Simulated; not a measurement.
# Cl_N (0) in a 72-atom cell of GaN (P6_3mc), part 2 of 2

How does the lattice of GaN (P6_3mc) respond to Cl_N at charge 0, and which states lie at the filling edge? The model is a cell of 72 host atoms with 1 N taken out and 1 Cl put in.

Plane-wave PAW DFT, r2SCAN; relaxation and single points of a defect supercell.

So far: The structure; Relaxing the atoms, r2SCAN.

### 3. Single point on the relaxed structure

Level of this step: plane-wave PAW DFT, r2SCAN; single point of a neutral defect supercell on the structure relaxed with r2SCAN; PAW set soft_1.

The relaxed structure is kept and the sampling changed to a 2×2×2 shifted mesh. This run also reports how far each state near the gap is spread.

The sampling is now a 2×2×2 shifted mesh.

Contents of q0.point/input.yaml:

```yaml
crystal:
  checkpoint: "../q0.relax.run"
  host: checkpoint
basis:
  ecutwfc: 500
  xc_grid: 2
hamiltonian:
  xc: r2scan
  pseudopotentials: { kind: paw, paw: { folder: soft_1 } }
kpoints:
  mp_grid: { grid: [2, 2, 2], shift: [0.5, 0.5, 0.5] }
scf:
  occupations: { method: fermi_dirac, width: 0.01 }
  max_iter: 60
output:
  forces: true
  eigenvalues: true
  charged_corrections:
    epsilon: [5.83, 5.83, 6.02]
    static_epsilon: [10.1, 10.1, 11.19]
    defect_position: [0.555556, 0.444444, 0.437947]
  eigenstates: { localisation: true }
  populations: true
  band_densities: [{ bands: [v1, v1] }, { bands: [c1, c1] }]
  write_density: true
  write_potential: true
  volumetric_format: npy
checkpoint:
  read: "../q0.relax.run"
  write: "../q0.point.run"
  compress: false
  write_wavefunctions: false
  write_every: 100000
```

Started as:

```sh
$ dft run input.yaml --threads 4 --pin off --max-ram 15073MiB --backend cpu --events-out ev --progress --plain --runs-dir out
```

Numbers of over 12 decimals in the logs are rounded to 6 here.

What it wrote:

```text
[...]
crystal.checkpoint: the structure is that of <dir>, a `relax` run, at its step 8: its result, under r2scan at a charge of 0 e; 72 atoms read, 0 with a starting moment; crystal.structure_sha256 for this input is
[...]
Crystal: 72 atoms, lattice volume = 818.845 Å³
Basis set: ecut = 500 eV, 20899 PW (Γ), exchange–correlation on 144×144×160 points (8 copies of the dense FFT grid, shifted against one another)
Bands: 397, of which v1, the nominal top of the filled ones, is band 325 counted from 1 (324 counted from 0)
Symmetry: 1 space group operations
[...]
k-points: 4 of 8 (time reversal used)
[...]
SCF iter   8: F=-151043.097539 eV  HF=-151043.097539 eV  |F-HF|=1.89e-9  |Δ(HF+E_count)|=  8.73e-10  Δρ=1.09e-6  dr2=7.70e-9  dr2_τ=4.33e-10  ethr=1.54e-11  ⟨swp⟩=8.0  Hψ=9491  notcnv=0
SCF 1 converged in 8 iterations: F = -151043.097539 eV  dr2 = 7.70e-9
[...]
SCF converged after 8 iterations
Free energy (F): -151043.097539 eV
[...]
Internal energy: -151043.097539 eV  (E = F + TS)
E sigma→0 (E₀):  -151043.097539 eV
Fermi energy:    13.591203 eV
[...]
--- Forces (eV/Å), atoms counted from 1 ---
  atom   1  Ga    -0.03504219     0.03024013    -0.02136265
  atom   2  Ga     0.00349326    -0.00863371     0.00514566
  [... 8 atoms left out ...]
  atom  11  N      0.00202550     0.11811519     0.08615498
  [... 14 atoms left out ...]
  atom  26  Ga     0.05881172     0.00974463     0.02144269
  atom  27  N     -0.05834342    -0.03236571    -0.00852110
  [... 5 atoms left out ...]
  atom  33  Ga    -0.01065482     0.01459812     0.01339988
  atom  34  Ga     0.13686500    -0.04180027    -0.01579281
  atom  35  Cl    -0.04395540     0.02786286    -0.03899127
  [... 7 atoms left out ...]
  atom  43  N     -0.09309552    -0.07757868     0.03362398
  [... 14 atoms left out ...]
  atom  58  Ga    -0.03662933    -0.06004489    -0.01516217
  atom  59  N     -0.02752501     0.05533522     0.04869312
  [... 7 atoms left out ...]
  atom  67  N      0.03155923    -0.02340826     0.04116756
  [... 5 atoms left out ...]
  max |Σ_I F_I| component: 2.45e-3 eV/Å
--- Band table (eV) ---
[...]
[... further k-points left out ...]
--- Löwdin populations: 72 sites ---
  site symbol       q [e]
     0     Ga     12.1559
     1     Ga     12.1566
  [... 8 atoms left out ...]
    10      N      5.8205
  [... 14 atoms left out ...]
    25     Ga     12.2138
    26      N      5.8200
  [... 5 atoms left out ...]
    32     Ga     12.1934
    33     Ga     12.2284
    34     Cl      6.9444
  [... 7 atoms left out ...]
    42      N      5.8212
  [... 14 atoms left out ...]
    57     Ga     12.2178
    58      N      5.8197
  [... 7 atoms left out ...]
    66      N      5.8217
  [... 5 atoms left out ...]
  spilling = 0.001789 (of n_electrons = 650.000000)
--- Band densities, each state counted as filled ---
  window                                       electrons  max residual (eV)  cut levels
  bands: [v1, v1]                               2.000000             1.4e-9           0
  bands: [c1, c1]                               2.000000             1.2e-4           0
```

Run time: 1.8 min. Hardware: 4 threads of Intel Xeon 6975P-C (Granite Rapids), shared host; peak memory 7.2 GiB.

Reading the cycles: dr2 is the Hartree energy of the density residual (eV), the measure of convergence; HF is the Harris–Foulkes estimate of the energy, which meets the free energy F at convergence.

Under r2SCAN at a 2×2×2 shifted mesh the largest force component on this structure is 0.14 eV/Å, so it isn't at rest in these settings.

From eigenstates.tsv, first k-point; energies on the run's zero. The participation number counts the atoms that a state is spread over, of 72; bands count from 0.

```
spin  band  energy (eV)  occupation  participation  largest share on  share
both   319        8.982        2.00           40.6               N31   0.05
both   320        9.016        2.00           44.6               N15   0.05
both   321        9.060        2.00           37.6               N44   0.04
both   322        9.264        2.00           43.9               N23   0.04
both   323        9.316        2.00           42.1               N23   0.04
both   324       13.338        2.00           59.9              Ga34   0.04
both   325       13.926        0.00           40.3              Ga26   0.06
both   326       14.067        0.00           40.6              Ga34   0.08
both   327       14.272        0.00           52.5              Ga58   0.05
both   328       14.373        0.00           51.9              Cl35   0.06
both   329       14.542        0.00           57.4              Ga34   0.04
```

Under r2SCAN at the first k-point of a 2×2×2 shifted mesh, the highest filled state is spread over 60 of 72 atoms, and the lowest empty one, 0.59 eV above it, is spread over 40 of 72 atoms.

Löwdin populations of the atoms near the centre, and their excess over far atoms of the same element, which can also hold differences between inequivalent host sites (the log counts sites from 0):

```
atom  distance from the centre (Å)  electrons  excess
Cl35                          0.03      6.944       -
Ga26                          2.35     12.214   0.050
Ga58                          2.36     12.218   0.054
Ga34                          2.39     12.228   0.064
Ga33                          2.43     12.193   0.029
 N43                          3.20      5.821  -0.004
 N67                          3.20      5.822  -0.003
 N11                          3.21      5.821  -0.004
```

Smooth density of the highest filled band in the ac plane at fractional y = 0.444, through the centre, with atoms of Ga and N and Cl within 0.45 Å of it.

Values in units of 1e-2 Å⁻³, 13 rows by 16 columns, each cell a mean:
```
 0.1  0.1  0.4  1.9  1.0  0.1  0.1  0.2  2.4  2.5  0.2  0.1  0.1  0.8  2.0  0.6
 0.1  0.1  0.1  0.8  0.4  0.1  0.2  0.1  1.0  1.1  0.1  0.2  0.1  0.3  0.8  0.2
 0.3  0.2  0.3  0.0  0.2  0.2  0.3  0.7  0.4  0.2  0.6  0.3  0.2  0.2  0.0  0.3
 0.1  0.1  0.2 -0.2  0.1  0.1  0.1  0.4 -0.1 -0.3  0.3  0.1  0.1  0.1 -0.2  0.2
 0.1  0.1  0.1  0.3  0.2  0.1  0.1  0.1  0.4  0.4  0.1  0.1  0.1  0.2  0.3  0.1
 0.1  0.1  0.1  0.1  0.2  0.2  0.1  0.1  0.1  0.1  0.1  0.1  0.2  0.2  0.1  0.1
 0.1  0.1  0.3  2.3  1.1  0.1  0.1  0.0  0.2  0.2  0.0  0.1  0.1  0.6  1.9  0.4
 0.0  0.1  0.4  2.4  1.5  0.1  0.0  0.1  0.3  0.3  0.1  0.0  0.0  0.9  2.0  0.5
 0.1  0.2  0.2  0.2  0.2  0.1  0.1  0.0  0.1  0.1  0.0  0.1  0.1  0.1  0.2  0.2
 0.1  0.1  0.2 -0.4  0.2  0.1  0.0  0.1  0.1  0.1  0.1  0.0  0.1  0.2 -0.4  0.2
 0.1  0.1  0.1  0.2  0.1  0.0  0.1  0.1  0.1  0.0  0.1  0.1  0.0  0.1  0.2  0.1
 0.1  0.1  0.1  0.1  0.1  0.1  0.1  0.3  0.5  0.5  0.3  0.1  0.1  0.1  0.1  0.1
 0.2  0.2  0.1  0.2  0.1  0.2  0.3  0.2  0.2  0.3  0.2  0.3  0.2  0.1  0.2  0.1
```
Columns run along a (9.5 Å), rows up along c (10.4 Å). Atoms in or near the plane, at fractional coordinates: Ga at (0.22, 0.25), N at (0.22, 0.43), Ga at (0.22, 0.75), N at (0.22, 0.94), Ga at (0.56, 0.20), Cl at (0.56, 0.44), Ga at (0.55, 0.75), N at (0.56, 0.94), Ga at (0.89, 0.25), N at (0.89, 0.44), Ga at (0.89, 0.75), N at (0.89, 0.94).

Smooth density of the lowest empty band in the ac plane at fractional y = 0.444, through the centre, with atoms of Ga and N and Cl within 0.45 Å of it.

Ten even steps from '_' (-0.037 Å⁻³) to '@' (0.060 Å⁻³), each cell a mean:
```
--------========----------========------------======--
--------========----------==##@@**==----------======--
--------------------------==++**==--------------==----
--------------------====================--------------
--------------------====++++++==++++======--------====
==----====----------====++++..__==++====------------==
------====------------========--======------------====
--------------------------==========------------------
------------------------------------------------------
------------------------------------------------------
------------------------------------------------------
--------========------------------------------======--
--------==%%@@**==--------========----------==**%%**==
--------==**##**==--------==========--------==**##++==
----------======------------======------------======--
----------====----------------------------------------
------============--------========----------==========
--------==------==--------==========--------==------==
--------------------------==------==------------------
--------------------------------====------------------
--------------------------==========------------------
------------------------==============----------------
----------------------==================--------------
------------------------================--------------
```
Columns run along a (9.5 Å), rows up along c (10.4 Å). Atoms in or near the plane, at fractional coordinates: Ga at (0.22, 0.25), N at (0.22, 0.43), Ga at (0.22, 0.75), N at (0.22, 0.94), Ga at (0.56, 0.20), Cl at (0.56, 0.44), Ga at (0.55, 0.75), N at (0.56, 0.94), Ga at (0.89, 0.25), N at (0.89, 0.44), Ga at (0.89, 0.75), N at (0.89, 0.94).

Valence density in the ac plane at fractional y = 0.444, through the centre, with atoms of Ga and N and Cl within 0.45 Å of it. It is the smooth field of the valence electrons, not physical close to the nuclei.

Ten steps, logarithmic in the rise over the least value, from '_' (0 e/Å³) to '@' (31 e/Å³), each cell a mean:
```
........--==++==::........--==++==::........--==++==::
..____..--++++==::..____..--++++==::..____..--++++==::
______..::====--..______..::--==--..______..::--==--..
________..::::::..________..::::....________..::::::..
________::++++--..________::==++--..________::++++==..
........==@@@@**::........==%%@@##::........--%%@@##::
........--##%%++::........--##%%++::........--##%%++::
..........::::..............::::..............::::....
__....______________..________________....____________
______________________________________________________
______________________________..______________________
..........::::::..______..::::--::..______....::::::..
........--======::..____::--------::..____..--======::
..____..--++++==::..____::----::----..____..--++++==::
______..::====--..______..--------::________::--==--::
________..::::::..________..::::::..________..::::::..
________::==++--..__________......__________::==++--..
..__....==%%@@**::..______..--==--..______..--%%@@##::
........--##%%**::........==%%@@**::........--##%%**::
..........::--::..........--%%%%**::..........::--::..
__....______________........----::........____________
______________________________________________________
______________________________..______________________
..........::::::............::::::............::::::..
```
Columns run along a (9.5 Å), rows up along c (10.4 Å). Atoms in or near the plane, at fractional coordinates: Ga at (0.22, 0.25), N at (0.22, 0.43), Ga at (0.22, 0.75), N at (0.22, 0.94), Ga at (0.56, 0.20), Cl at (0.56, 0.44), Ga at (0.55, 0.75), N at (0.56, 0.94), Ga at (0.89, 0.25), N at (0.89, 0.44), Ga at (0.89, 0.75), N at (0.89, 0.94).

From the caveats of place-levels on the r2SCAN run of this state at a 2×2×2 shifted mesh, each cut to its opening words:

- charge 0: a band-filling correction moves a carrier to the host's band edge, which changes its energy by -1.396 eV
- charge 0: its alignment with the host at atomic sites is doubtful: the mean over the far sites moves by -0.0972 eV from their farther parts to their nearer, more than [...]
- charge 0: its displacements don't fall off away from the defect: farther atoms stand 0.016 Å off the host's places

### 4. Outcome

```yaml
charge: 0
total_moment: none, the run has no spin polarisation
energy_gained_in_the_first_finished_relaxation_of_this_state_as_set_up: 8.22 eV, from the randomly displaced start
largest_displacement_from_the_ideal_sites: 0.48 Å
neighbours_of_cl35: Ga 2.36, Ga 2.37, Ga 2.39, Ga 2.41, N 3.20, N 3.20, N 3.21, N 3.21, N 3.21, N 3.21, N 3.21, N 3.21, N 3.22, N 3.24 Å
move_of_cl35_off_its_site: 0.02 Å
highest_filled_state_at_the_first_k_point: spread over 60 of 72 atoms
lowest_empty_state_at_the_first_k_point: 0.59 eV above it, spread over 40 of 72 atoms
```

**Reading.** At charge 0 the cell relaxes by 8.22 eV from its start (a figure that depends in part on that start) in its first finished relaxation; after the last one (r2SCAN) atoms stand up to 0.48 Å from the ideal sites; at the first k-point the highest filled state is spread over 60 of 72 atoms and the lowest empty one lies 0.59 eV above it. place-levels (r2SCAN) holds charge 0 at 0 μB (lowest) and 2 μB (0.77 eV over the lowest), and puts (+1/0) at 2.41 eV (with band filling) and (0/−1) at 3.58 eV (with band filling) above the valence top, with a gap of 2.35 eV. The energy fell by 8.222 eV from the randomly displaced start; against the sites as typed, Ga33 ends farthest off, by 0.48 Å, once the mean shift is taken out. Under r2SCAN at a 2×2×2 shifted mesh, the place-levels run that reads this state adds a band-filling term of -1.40 eV, which it does where it finds carriers beyond a band edge of the host. What this leaves open: r2SCAN makes the gap too small and tends to spread out bound carriers; force components of up to 0.14 eV/Å remain in a run at the final settings.

[Logs are printed without paths, hosts, clocks, repeated set-up lines and the standing remarks that a program may print on its own settings, such as how far it seeks lower states.]

[Hosts, paths, dates, database ids (printed as entryN), source tags and the programs' standing remarks are cut or masked in the printed files.]

[A defect's name tells the site on which it was built; relaxed atoms can leave that site.]

[For some hosts the program warned that the k-mesh of the response run may be too coarse for force constants and the static dielectric constant; such warnings are not shown here.]
